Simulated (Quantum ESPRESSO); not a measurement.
# Angle-resolved view of monolayer Al2ZnS4, part 7 of 9

Aim: the bands that angle-resolved photoemission would see on monolayer Al2ZnS4, and the vacuum level.

Quantum ESPRESSO 7.5; DFT, PBEsol, plane waves, ultrasoft GBRV pseudopotentials, scalar-relativistic.

So far. Step 2 (The crystal that the slab is cut from): At this level the gap is 0.39 eV on the k-mesh of the self-consistent run, which can miss the band edges. Step 6 (Projected DOS and spectra): The DOS rests on a finite mesh, so a small value at the Fermi level is uncertain. At the Fermi level the DOS is 0.89 states/eV a cell, and on the broadened curves S 3p holds 40 % of the total there.

## (8) Without the dipole correction: self-consistent run

Leaving out the dipole correction shows the spurious field between unlike faces.

The input, scf.in:

```
&control
  calculation = 'scf'
  prefix = 'pes'
  outdir = './tmp'
  pseudo_dir = './pp'
  tprnfor = .true.
/
&system
  ibrav = 0
  nat = 7
  ntyp = 3
  ecutwfc = 40.0
  ecutrho = 200.0
  occupations = 'smearing'
  nbnd = 34
  smearing = 'fd'
  degauss = 0.00147
/
&electrons
  conv_thr = 4.2e-08
  mixing_beta = 0.3
  electron_maxstep = 120
  mixing_mode = 'local-TF'
/
ATOMIC_SPECIES
S 32.0600 s_pbesol_v1.4.uspp.F.UPF
Al 26.9815 al_pbesol_v1.uspp.F.UPF
Zn 65.3800 zn_pbesol_v1.uspp.F.UPF
CELL_PARAMETERS angstrom
 3.696130290 0.000000000 0.000000000
 -1.848065140 3.200941230 0.000000000
 0.000000000 0.000000000 23.983768080
ATOMIC_POSITIONS crystal
S 0.000000020 0.000000190 0.684705740
Al 0.333333350 0.666666870 0.646956600
S 0.333333340 0.666666760 0.555295120
Al 0.666666690 0.333333550 0.496991750
S 0.000000030 0.000000210 0.452057970
Zn -0.000000020 -0.000000440 0.343793190
S 0.666666590 0.333332860 0.318992160
K_POINTS automatic
12 12 1 0 0 0
```

On the command line:

```console
> OMP_NUM_THREADS=1 mpirun -n 4 pw.x -nk 4 -in scf.in > scf.out
```

The program printed:

```text
[banner, memory and clock lines left out]
Program PWSCF v.7.5 starts

          URL

     Message from routine setup:
     using ibrav=0 with symmetry is DISCOURAGED, use correct ibrav instead

     G-vector sticks info

     bravais-lattice index     =            0
     lattice parameter (alat)  =       6.9847  a.u.
     unit-cell volume          =    1914.8687 (a.u.)^3
     number of atoms/cell      =            7
     number of atomic types    =            3
     number of electrons       =        50.00
     number of Kohn-Sham states=           34
     kinetic-energy cutoff     =      40.0000  Ry
     charge density cutoff     =     200.0000  Ry
     scf convergence threshold =      4.2E-08
     mixing beta               =       0.3000
     number of iterations used =            8  local-TF  mixing
     Exchange-correlation= SLA  PW   PSX  PSC
                           (   1   4  10   8   0   0   0)

     celldm(1)=   6.984674  celldm(2)=   0.000000  celldm(3)=   0.000000
     celldm(4)=   0.000000  celldm(5)=   0.000000  celldm(6)=   0.000000

     crystal axes: (cart. coord. in units of alat)
               a(1) = (   1.000000   0.000000   0.000000 )
               a(2) = (  -0.500000   0.866025   0.000000 )
               a(3) = (   0.000000   0.000000   6.488886 )

     reciprocal axes: (cart. coord. in units 2 pi/alat)
               b(1) = (  1.000000  0.577351 -0.000000 )
               b(2) = (  0.000000  1.154701  0.000000 )
               b(3) = (  0.000000 -0.000000  0.154110 )

     PseudoPot. # 1 for S  read from file:
     ./pp/s_pbesol_v1.4.uspp.F.UPF
     Pseudo is Ultrasoft + core correction, Zval =  6.0
     Generated by new atomic code, or converted to UPF format
     Using radial grid of  907 points,  6 beta functions with:
                l(1) =   0
                l(2) =   0
                l(3) =   1
                l(4) =   1
                l(5) =   2
                l(6) =   2
     Q(r) pseudized with  8 coefficients,  rinner =    1.300   1.300   1.300
                                                       1.300   1.300

     PseudoPot. # 2 for Al read from file:
     ./pp/al_pbesol_v1.uspp.F.UPF
     Pseudo is Ultrasoft + core correction, Zval =  3.0
     Generated by new atomic code, or converted to UPF format
     Using radial grid of  893 points,  3 beta functions with:
                l(1) =   0
                l(2) =   1
                l(3) =   2
     Q(r) pseudized with  8 coefficients,  rinner =    0.900   0.900   0.900
                                                       0.900   0.900

     PseudoPot. # 3 for Zn read from file:
     ./pp/zn_pbesol_v1.uspp.F.UPF
     Pseudo is Ultrasoft, Zval = 20.0
     Generated by new atomic code, or converted to UPF format
     Using radial grid of  943 points,  6 beta functions with:
                l(1) =   0
                l(2) =   0
                l(3) =   1
                l(4) =   1
                l(5) =   2
                l(6) =   2
     Q(r) pseudized with  8 coefficients,  rinner =    1.100   1.100   1.100
                                                       1.100   1.100

     atomic species   valence    mass     pseudopotential
     S                 6.00    32.06000     S ( 1.00)
     Al                3.00    26.98150     Al( 1.00)
     Zn               20.00    65.38000     Zn( 1.00)

      6 Sym. Ops. (no inversion) found

   Cartesian axes

     site n.     atom                  positions (alat units)
         1        S      tau(   1) = (  -0.0000001   0.0000002   4.4429775  )
         2        Al     tau(   2) = (  -0.0000001   0.5773502   4.1980276  )
         3        S      tau(   3) = (  -0.0000000   0.5773501   3.6032467  )
         4        Al     tau(   4) = (   0.4999999   0.2886752   3.2249228  )
         5        S      tau(   5) = (  -0.0000001   0.0000002   2.9333526  )
         6        Zn     tau(   6) = (   0.0000002  -0.0000004   2.2308348  )
         7        S      tau(   7) = (   0.5000002   0.2886746   2.0699038  )

     number of k points=    19  Fermi-Dirac smearing, width (Ry)=  0.0015
                       cart. coord. in units 2pi/alat
        k(    1) = (   0.0000000   0.0000000   0.0000000), wk =   0.0138889
        k(    2) = (   0.0000000   0.0962251   0.0000000), wk =   0.0833333
        k(    3) = (   0.0000000   0.1924502   0.0000000), wk =   0.0833333
        k(    4) = (   0.0000000   0.2886753   0.0000000), wk =   0.0833333
        k(    5) = (   0.0000000   0.3849004   0.0000000), wk =   0.0833333
        k(    6) = (   0.0000000   0.4811254   0.0000000), wk =   0.0833333
        k(    7) = (   0.0000000  -0.5773505   0.0000000), wk =   0.0416667
        k(    8) = (   0.0833333   0.1443376   0.0000000), wk =   0.0833333
        k(    9) = (   0.0833333   0.2405627   0.0000000), wk =   0.1666667
        k(   10) = (   0.0833333   0.3367878   0.0000000), wk =   0.1666667
        k(   11) = (   0.0833333   0.4330129   0.0000000), wk =   0.1666667
        k(   12) = (   0.0833333   0.5292380   0.0000000), wk =   0.1666667
        k(   13) = (   0.1666667   0.2886753   0.0000000), wk =   0.0833333
        k(   14) = (   0.1666667   0.3849004   0.0000000), wk =   0.1666667
        k(   15) = (   0.1666667   0.4811254   0.0000000), wk =   0.1666667
        k(   16) = (   0.1666667   0.5773505   0.0000000), wk =   0.0833333
        k(   17) = (   0.2500000   0.4330129   0.0000000), wk =   0.0833333
        k(   18) = (   0.2500000   0.5292380   0.0000000), wk =   0.1666667
        k(   19) = (   0.3333333   0.5773505   0.0000000), wk =   0.0277778

     Dense  grid:    91585 G-vectors     FFT dimensions: (  32,  32, 216)

     Smooth grid:    65409 G-vectors     FFT dimensions: (  30,  30, 192)

     Initial potential from superposition of free atoms

     starting charge      49.9950, renormalised to      50.0000

     negative rho (up, down):  4.086E-04 0.000E+00
     Starting wfcs are   37 randomized atomic wfcs

     per-process dynamical memory:    95.3 Mb

     Self-consistent Calculation

     iteration #  1     ecut=    40.00 Ry     beta= 0.30
     Davidson diagonalization with overlap
     ethr =  1.00E-02,  avg # of iterations =  5.4

     Threshold (ethr) on eigenvalues was too large:
     Diagonalizing with lowered threshold

     Davidson diagonalization with overlap
     ethr =  8.96E-04,  avg # of iterations =  1.4

     negative rho (up, down):  1.999E-04 0.000E+00

     total energy              =    -571.12936534 Ry
     estimated scf accuracy    <       0.44127490 Ry

     iteration #  2     ecut=    40.00 Ry     beta= 0.30
[...]
ethr =  6.78E-07,  avg # of iterations =  1.8

[...]
total energy              =    -571.06319304 Ry
     estimated scf accuracy    <       0.00134426 Ry

     iteration # 17     ecut=    40.00 Ry     beta= 0.30
     Davidson diagonalization with overlap
     ethr =  6.78E-07,  avg # of iterations =  1.0

[...]
total energy              =    -571.06322901 Ry
     estimated scf accuracy    <       0.00019003 Ry

     iteration # 18     ecut=    40.00 Ry     beta= 0.30
     Davidson diagonalization with overlap
     ethr =  3.80E-07,  avg # of iterations =  1.0

[...]
total energy              =    -571.06316520 Ry
     estimated scf accuracy    <       0.00065934 Ry

     iteration # 19     ecut=    40.00 Ry     beta= 0.30
     Davidson diagonalization with overlap
     ethr =  3.80E-07,  avg # of iterations =  1.4

     negative rho (up, down):  4.193E-04 0.000E+00

     total energy              =    -571.06320637 Ry
     estimated scf accuracy    <       0.00029404 Ry

     iteration # 20     ecut=    40.00 Ry     beta= 0.30
     Davidson diagonalization with overlap
     ethr =  3.80E-07,  avg # of iterations =  1.0

     negative rho (up, down):  3.905E-04 0.000E+00

     total energy              =    -571.06320980 Ry
     estimated scf accuracy    <       0.00002145 Ry

     iteration # 21     ecut=    40.00 Ry     beta= 0.30
     Davidson diagonalization with overlap
     ethr =  4.29E-08,  avg # of iterations =  1.0

     negative rho (up, down):  3.847E-04 0.000E+00

     total energy              =    -571.06321055 Ry
     estimated scf accuracy    <       0.00000026 Ry

     iteration # 22     ecut=    40.00 Ry     beta= 0.30
     Davidson diagonalization with overlap
     ethr =  5.23E-10,  avg # of iterations =  3.2

     negative rho (up, down):  3.954E-04 0.000E+00

     total energy              =    -571.06321057 Ry
     estimated scf accuracy    <       0.00000116 Ry

     iteration # 23     ecut=    40.00 Ry     beta= 0.30
     Davidson diagonalization with overlap
     ethr =  5.23E-10,  avg # of iterations =  1.0

     negative rho (up, down):  4.035E-04 0.000E+00

     total energy              =    -571.06321058 Ry
     estimated scf accuracy    <       0.00000013 Ry

     iteration # 24     ecut=    40.00 Ry     beta= 0.30
     Davidson diagonalization with overlap
     ethr =  2.54E-10,  avg # of iterations =  2.0

     negative rho (up, down):  3.956E-04 0.000E+00

     total energy              =    -571.06321055 Ry
     estimated scf accuracy    <       0.00000086 Ry

     iteration # 25     ecut=    40.00 Ry     beta= 0.30
     Davidson diagonalization with overlap
     ethr =  2.54E-10,  avg # of iterations =  1.1

     negative rho (up, down):  4.021E-04 0.000E+00

     End of self-consistent calculation

          k = 0.0000 0.0000 0.0000 (  8113 PWs)   bands (ev):

  -123.7681 -78.1188 -78.0814 -78.0813 -15.1901 -14.5220 -12.9417 -11.6727
    -6.8187  -5.6641  -5.6641  -5.1968  -5.0480  -5.0480  -4.3504  -3.6208
    -3.6208  -2.7677  -2.2997  -2.2997  -1.8248  -1.8248  -0.3911   1.0025
     1.0552   1.0552   2.3492   2.7315   3.4663   3.4663   4.1963   4.4321
     4.5795   4.5795

          k = 0.0000 0.0962 0.0000 (  8091 PWs)   bands (ev):

  -123.7681 -78.1188 -78.0814 -78.0813 -15.1322 -14.4641 -12.9099 -11.6239
    -6.7880  -5.6657  -5.6456  -5.1952  -5.0619  -5.0487  -4.3523  -4.0072
    -3.7044  -2.9153  -2.5683  -2.4854  -2.0541  -1.7528  -0.3142   0.5822
     0.9283   1.3610   2.6186   3.0149   3.2962   3.6583   4.1858   4.5462
     4.7532   4.8675

          k = 0.0000 0.1925 0.0000 (  8104 PWs)   bands (ev):

  -123.7681 -78.1188 -78.0814 -78.0813 -14.9653 -14.2973 -12.8238 -11.4856
    -6.7310  -5.6631  -5.5941  -5.2170  -5.1020  -5.0495  -4.8147  -4.4279
    -3.9154  -3.6379  -2.8302  -2.7164  -2.4705  -1.7117  -0.3995  -0.1980
     0.6071   1.8401   2.6240   3.0932   3.8747   4.1374   4.4205   4.6777
     5.1867   5.2598

          k = 0.0000 0.2887 0.0000 (  8158 PWs)   bands (ev):

  -123.7681 -78.1188 -78.0814 -78.0814 -14.7120 -14.0441 -12.7115 -11.2842
    -6.8048  -5.6953  -5.6368  -5.5226  -5.2168  -5.1674  -5.0473  -4.7747
    -4.1706  -4.1453  -3.1735  -3.0086  -2.6672  -1.7639  -1.3597  -0.1243
     0.2127   1.5914   2.2052   3.2461   4.3106   4.6062   4.7968   5.0811
     5.3521   5.7263

          k = 0.0000 0.3849 0.0000 (  8184 PWs)   bands (ev):

[...]
5.5869   6.2508

          k = 0.0000 0.4811 0.0000 (  8202 PWs)   bands (ev):

[...]
5.9608   6.3673

          k = 0.0000-0.5774 0.0000 (  8200 PWs)   bands (ev):

[...]
5.9971   6.5032

          k = 0.0833 0.1443 0.0000 (  8111 PWs)   bands (ev):

[...]
5.1358   5.1571

          k = 0.0833 0.2406 0.0000 (  8162 PWs)   bands (ev):

[...]
5.3638   5.5169

          k = 0.0833 0.3368 0.0000 (  8169 PWs)   bands (ev):

[...]
5.5479   5.8672

          k = 0.0833 0.4330 0.0000 (  8190 PWs)   bands (ev):

[...]
5.9733   6.2879

          k = 0.0833 0.5292 0.0000 (  8195 PWs)   bands (ev):

[...]
6.0267   6.6564

          k = 0.1667 0.2887 0.0000 (  8189 PWs)   bands (ev):

[...]
5.3817   5.8842

          k = 0.1667 0.3849 0.0000 (  8197 PWs)   bands (ev):

[...]
5.7254   6.0528

          k = 0.1667 0.4811 0.0000 (  8205 PWs)   bands (ev):

[...]
6.1399   6.3096

          k = 0.1667 0.5774 0.0000 (  8203 PWs)   bands (ev):

[...]
6.1018   6.4022

          k = 0.2500 0.4330 0.0000 (  8207 PWs)   bands (ev):

[...]
6.2196   6.2365

          k = 0.2500 0.5292 0.0000 (  8213 PWs)   bands (ev):

  -123.7681 -78.1188 -78.0815 -78.0814 -13.9443 -13.2733 -12.5092 -10.7472
    -7.5295  -6.7780  -5.9143  -5.5722  -5.3817  -5.3449  -5.2457  -5.1225
    -4.9623  -4.6439  -4.0420  -3.7475  -3.3704  -2.9987  -1.9417  -1.6313
     0.1965   1.8319   3.0750   3.6722   4.1258   4.7957   5.6785   5.7901
     6.0563   6.3526

          k = 0.3333 0.5774 0.0000 (  8199 PWs)   bands (ev):

  -123.7681 -78.1188 -78.0815 -78.0814 -13.8931 -13.2235 -12.4964 -10.7155
    -7.4759  -6.8076  -6.1655  -5.5937  -5.3998  -5.3507  -5.1825  -5.1114
    -5.0379  -4.5996  -3.9855  -3.9140  -3.3449  -3.1698  -2.1647  -1.6118
     0.2057   1.8026   3.1497   4.1510   4.2887   5.0565   5.6482   5.8404
     5.9757   6.7088

     the Fermi energy is     0.9073 ev

!    total energy              =    -571.06321055 Ry
     estimated scf accuracy    <       0.00000002 Ry
     smearing contrib. (-TS)   =      -0.00015666 Ry
     internal energy E=F+TS    =    -571.06305389 Ry

     The total energy is F=E-TS. E is the sum of the following terms:
     one-electron contribution =   -2317.33387034 Ry
     hartree contribution      =    1165.57762475 Ry
     xc contribution           =     -83.76181917 Ry
     ewald contribution        =     664.45501087 Ry

     convergence has been achieved in  25 iterations

     negative rho (up, down):  4.021E-04 0.000E+00

     Forces acting on atoms (cartesian axes, Ry/au):

     atom    1 type  1   force =     0.00000000    0.00000000    0.00354118
     atom    2 type  2   force =     0.00000000    0.00000000    0.00115913
     atom    3 type  1   force =     0.00000000   -0.00000000    0.00134227
     atom    4 type  2   force =     0.00000000    0.00000000   -0.00038880
     atom    5 type  1   force =     0.00000000    0.00000000   -0.00131794
     atom    6 type  3   force =     0.00000000    0.00000000   -0.00262641
     atom    7 type  1   force =     0.00000000    0.00000000   -0.00170943

     Total force =     0.005234     Total SCF correction =     0.000438

     XML data file, charge density, pseudopotentials, collected wavefunctions

                                        0.00s GPU  (     498 calls)
```

It took 72 s on 4 MPI ranks of Arm Neoverse V2, shared host; 4.8 min of CPU time.

Residual by cycle:

cycle, log10 residual and a bar from the least value:
```
        1        0.8 ##############################
        3        0.1 ###########################
        5       -0.2 ##########################
        8       -0.5 #########################
       10       -1.3 #####################
       12       -2.0 ##################
       14       -2.0 ###################
       16       -1.7 ####################
       18       -2.0 ##################
       21       -5.5 #####
       23       -5.8 ###
       25       -6.6
```

The run finished; it serves as a test, and its numbers are not taken as the result.

## (9) Without the dipole correction: planar potential

pp.x writes the bare plus Hartree potential and average.x takes its planar mean, whose flat part in the vacuum is the vacuum level.

The input, pp.in:

```
&inputpp
  prefix = 'pes'
  outdir = './tmp'
  filplot = 'v.dat'
  plot_num = 11
/
```

The input, average.in:

```
1
v.dat
1.0
400
3
3.779
```

On the command line:

```console
> OMP_NUM_THREADS=1 pp.x -in pp.in > pp.out
> OMP_NUM_THREADS=1 average.x < average.in > average.out
```

The program printed:

```text
[banner, memory and clock lines left out]
Program POST-PROC v.7.5 starts

          URL

     ./tmp/pes.save/

     IMPORTANT: XC functional enforced from input :
     Exchange-correlation= PBESOL
                           (   1   4  10   8   0   0   0)
     Any further DFT definition will be discarded
     Please, verify this is what you really want

     G-vector sticks info

     negative rho (up, down):  4.021E-04 0.000E+00

     Calling punch_plot, plot_num =  11
     Writing data to file  v.dat
     Message from routine chdens:
     namelist plot not found or invalid, exiting
```

Elapsed: 2.2 s, on 1 MPI rank.

The run finished; it serves as a test, and its numbers are not taken as the result.

(Part 7 of 9 ends here.)

[Logs are printed without paths, hosts, clocks, repeated set-up lines and the standing remarks that a program may print on its own settings, such as how far it seeks lower states.]

[Hosts, paths, dates, database ids (printed as entryN), source tags and the programs' standing remarks are cut or masked in the printed files.]

[Maps of the electrostatic potential energy from the unnamed code leave out the sawtooth potential of an applied field or a dipole correction, so their vacuum need not be flat; work functions include it.]
